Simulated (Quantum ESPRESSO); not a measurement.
# Magnetic state of FePt3 (Isoferroplatinum) from several starts, part 2 of 2

Wanted: the moments of FePt3 (Isoferroplatinum) and the energy of each order that was tried.

Quantum ESPRESSO 7.5; PBEsol; plane waves with GBRV 1.5 PBEsol potentials, no spin-orbit coupling.

So far, absolute magnetization (μB): step 2 (run 1, typed as ferro +) 4.37.

### 4. Run 3, typed as antiferro q=(0,0,1/2) +−

This order needs a doubled cell of 8 atoms.

Contents of pw.in:

```
&CONTROL
  calculation = 'scf'
  prefix = 'pwscf'
  outdir = './tmp'
  pseudo_dir = './pseudo'
  disk_io = 'nowf'
/
&SYSTEM
  ibrav = 0
  nat = 8
  ntyp = 3
  ecutwfc = 40
  ecutrho = 280
  nbnd = 79
  occupations = 'smearing'
  smearing = 'fd'
  degauss = 0.00734986
  nspin = 2
  starting_magnetization(1) = 0.175
  starting_magnetization(2) = -0.175
  starting_magnetization(3) = 0
/
&ELECTRONS
  conv_thr = 1.6d-08
  electron_maxstep = 150
  mixing_beta = 0.3
/
ATOMIC_SPECIES
Fe1    55.8450 fe_pbesol_v1.5.uspp.F.UPF
Fe2    55.8450 fe_pbesol_v1.5.uspp.F.UPF
Pt    195.0840 pt_pbesol_v1.4.uspp.F.UPF
CELL_PARAMETERS angstrom
   3.8640000000    0.0000000000    0.0000000000
   0.0000000000    3.8640000000    0.0000000000
   0.0000000000    0.0000000000    7.7280000000
ATOMIC_POSITIONS crystal
Fe1     0.0000000000    0.0000000000    0.0000000000
Fe2     0.0000000000    0.0000000000    0.5000000000
Pt      0.0000000000    0.5000000000    0.2500000000
Pt      0.0000000000    0.5000000000    0.7500000000
Pt      0.5000000000    0.0000000000    0.2500000000
Pt      0.5000000000    0.0000000000    0.7500000000
Pt      0.5000000000    0.5000000000    0.0000000000
Pt      0.5000000000    0.5000000000    0.5000000000
K_POINTS automatic
8 8 4 0 0 0
```

Command:

```sh
OMP_NUM_THREADS=1 mpirun -n 4 pw.x -nk 4 -in pw.in > pw.out
```

Log:

```text
     [... lines left out ...]
Program PWSCF v.7.5 starts
     [... lines left out ...]
     number of atoms/cell      =            8
     [... lines left out ...]
     number of electrons       =       128.00
     number of Kohn-Sham states=           79
     kinetic-energy cutoff     =      40.0000  Ry
     charge density cutoff     =     280.0000  Ry
     scf convergence threshold =      1.6E-08
     [... lines left out ...]
     16 Sym. Ops., with inversion, found
     [... lines left out ...]
     number of k points=    45  Fermi-Dirac smearing, width (Ry)=  0.0073
     [... lines left out ...]
     iteration # 20     ecut=    40.00 Ry     beta= 0.30
     [... lines left out ...]
     Magnetic moment per site  (integrated on atomic sphere of radius R)
     atom   1 (R=0.292)  charge= 14.7473  magn=  3.3037
     atom   2 (R=0.292)  charge= 14.7473  magn= -3.3037
     atom   3 (R=0.292)  charge= 13.9637  magn= -0.0000
     atom   4 (R=0.292)  charge= 13.9637  magn= -0.0000
     atom   5 (R=0.292)  charge= 13.9637  magn= -0.0000
     atom   6 (R=0.292)  charge= 13.9637  magn= -0.0000
     atom   7 (R=0.292)  charge= 13.9671  magn=  0.1503
     atom   8 (R=0.292)  charge= 13.9671  magn= -0.1504
     [... lines left out ...]
     the Fermi energy is    21.3698 ev
!    total energy              =   -1763.84115415 Ry
     estimated scf accuracy    <          9.5E-09 Ry
     smearing contrib. (-TS)   =      -0.01691339 Ry
     [... lines left out ...]
     total magnetization       =    -0.00 Bohr mag/cell
     absolute magnetization    =     7.33 Bohr mag/cell
     convergence has been achieved in  20 iterations
```

It took 2.5 min on 4 MPI ranks of Intel Xeon Platinum 8488C (Sapphire Rapids), shared host; peak memory 0.95 GiB; 9.9 min of CPU time.

Spin moment in the atom's sphere by atom:

```tsv
atom	spin moment in the atom's sphere (μB)
Fe1	3.30
Fe2	-3.30
Pt3	0.00
Pt4	0.00
Pt5	0.00
Pt6	0.00
Pt7	0.15
Pt8	-0.15
```

Read from the output:

| Property | Result |
| --- | --- |
| smearing term TS | 0.2301 eV |
| magnetization | 0 μB |
| absolute magnetization | 7.329 μB |
| final state | antiferromagnetic |

### 5. Run 4, typed as no spin polarisation

Contents of pw.in:

```
&CONTROL
  calculation = 'scf'
  prefix = 'pwscf'
  outdir = './tmp'
  pseudo_dir = './pseudo'
  disk_io = 'nowf'
/
&SYSTEM
  ibrav = 0
  nat = 4
  ntyp = 2
  ecutwfc = 40
  ecutrho = 280
  nbnd = 42
  occupations = 'smearing'
  smearing = 'fd'
  degauss = 0.00734986
/
&ELECTRONS
  conv_thr = 8d-09
  electron_maxstep = 150
  mixing_beta = 0.3
/
ATOMIC_SPECIES
Fe     55.8450 fe_pbesol_v1.5.uspp.F.UPF
Pt    195.0840 pt_pbesol_v1.4.uspp.F.UPF
CELL_PARAMETERS angstrom
   3.8640000000    0.0000000000    0.0000000000
   0.0000000000    3.8640000000    0.0000000000
   0.0000000000    0.0000000000    3.8640000000
ATOMIC_POSITIONS crystal
Fe      0.0000000000    0.0000000000    0.0000000000
Pt      0.0000000000    0.5000000000    0.5000000000
Pt      0.5000000000    0.0000000000    0.5000000000
Pt      0.5000000000    0.5000000000    0.0000000000
K_POINTS automatic
8 8 8 0 0 0
```

Log:

```text
     [... lines left out ...]
Program PWSCF v.7.5 starts
     [... lines left out ...]
     number of atoms/cell      =            4
     [... lines left out ...]
     number of electrons       =        64.00
     number of Kohn-Sham states=           42
     kinetic-energy cutoff     =      40.0000  Ry
     charge density cutoff     =     280.0000  Ry
     scf convergence threshold =      8.0E-09
     [... lines left out ...]
     48 Sym. Ops., with inversion, found
     [... lines left out ...]
     number of k points=    35  Fermi-Dirac smearing, width (Ry)=  0.0073
     [... lines left out ...]
     iteration # 22     ecut=    40.00 Ry     beta= 0.30
     [... lines left out ...]
     the Fermi energy is    21.1966 ev
!    total energy              =    -881.84023084 Ry
     estimated scf accuracy    <          1.5E-09 Ry
     smearing contrib. (-TS)   =      -0.02070489 Ry
     [... lines left out ...]
     convergence has been achieved in  22 iterations
```

Run time: 15 s. Hardware: 4 MPI ranks; peak memory 0.39 GiB.

Read from the output:

| Quantity | Value |
| --- | --- |
| smearing term TS | 0.2817 eV |
| final state | non-magnetic (no spin polarisation) |

### 6. Ranking

An order is kept where moments of 0.15 μB or more survive with the typed signs; meshes match where a doubled cell samples the same k points as the first cell.

Orders:

```tsv
start	final state	typed order kept	energy over the lowest (meV a seeded atom)	largest site moment (μB)	net moment (μB a cell of the first run)	mesh matched	CPU time (s)
ferro +	ferromagnetic	yes	86.61	3.255	4.194	yes	93.11
antiferro q=(0,1/2,1/2) +-	antiferromagnetic	yes	0	3.281	0	yes	719.7
antiferro q=(0,0,1/2) +-	antiferromagnetic	yes	16.52	3.304	0	yes	594.4
no spin polarisation	non-magnetic	-	1110	0	0	yes	59.05
```

### 7. A Heisenberg model

E = −Σ J e·e over ordered pairs of unit vectors, so each pair counts twice. As many shells are taken as there are differences of energy, so the couplings are solved for and no residual tests the model; further shells are folded in, and shells whose pairs keep their relative signs in all orders cancel and are not probed. Couplings from the energies:

```tsv
pair	distance (Å)	neighbours an atom	J (meV)
Fe-Fe	3.864	6	-4.131
Fe-Fe	5.465	12	-3.348
```

### 8. Summary of results

| Property | Result |
| --- | --- |
| lowest state found | antiferromagnetic (from antiferro q=(0,1/2,1/2) +-) |
| largest site moment | 3.28 μB |
| next state with moments | antiferromagnetic, 16.5 meV a seeded atom higher |
| state without moments | 1110 meV a seeded atom higher |
| J of the weightiest shell (Fe-Fe, 5.46 Å; E = −Σ J e·e, ordered pairs) | -3.35 meV |

Forming the moments gains more than four times the spread of the orders, as local moments do. The smearing terms TS of the orders run from 109 to 144 meV a seeded atom, so the differences would change at a smaller width: an order with a larger TS is lowered more by the smearing. The largest moment changes by 1.5 % between the kept orders, as for well localised moments. This is the lowest of 4 collinear or spinless starts, no proof of the ground state. Energies are free energies at an electronic temperature of 1160 K, which lowers moments and differences where the moments are itinerant.

[Logs and program files are shortened in this print: banners, set-up blocks, solver, clock and traceback lines can be left out without a mark of their own.]

[Logs are printed without paths, hosts, clocks, repeated set-up lines and the standing remarks that a program may print on its own settings, such as how far it seeks lower states.]

[Hosts, paths, dates, database ids (printed as entryN), source tags and the programs' standing remarks are cut or masked in the printed files.]

[Where a cell is said to come from a database of computed structures, the database is the Materials Project.]
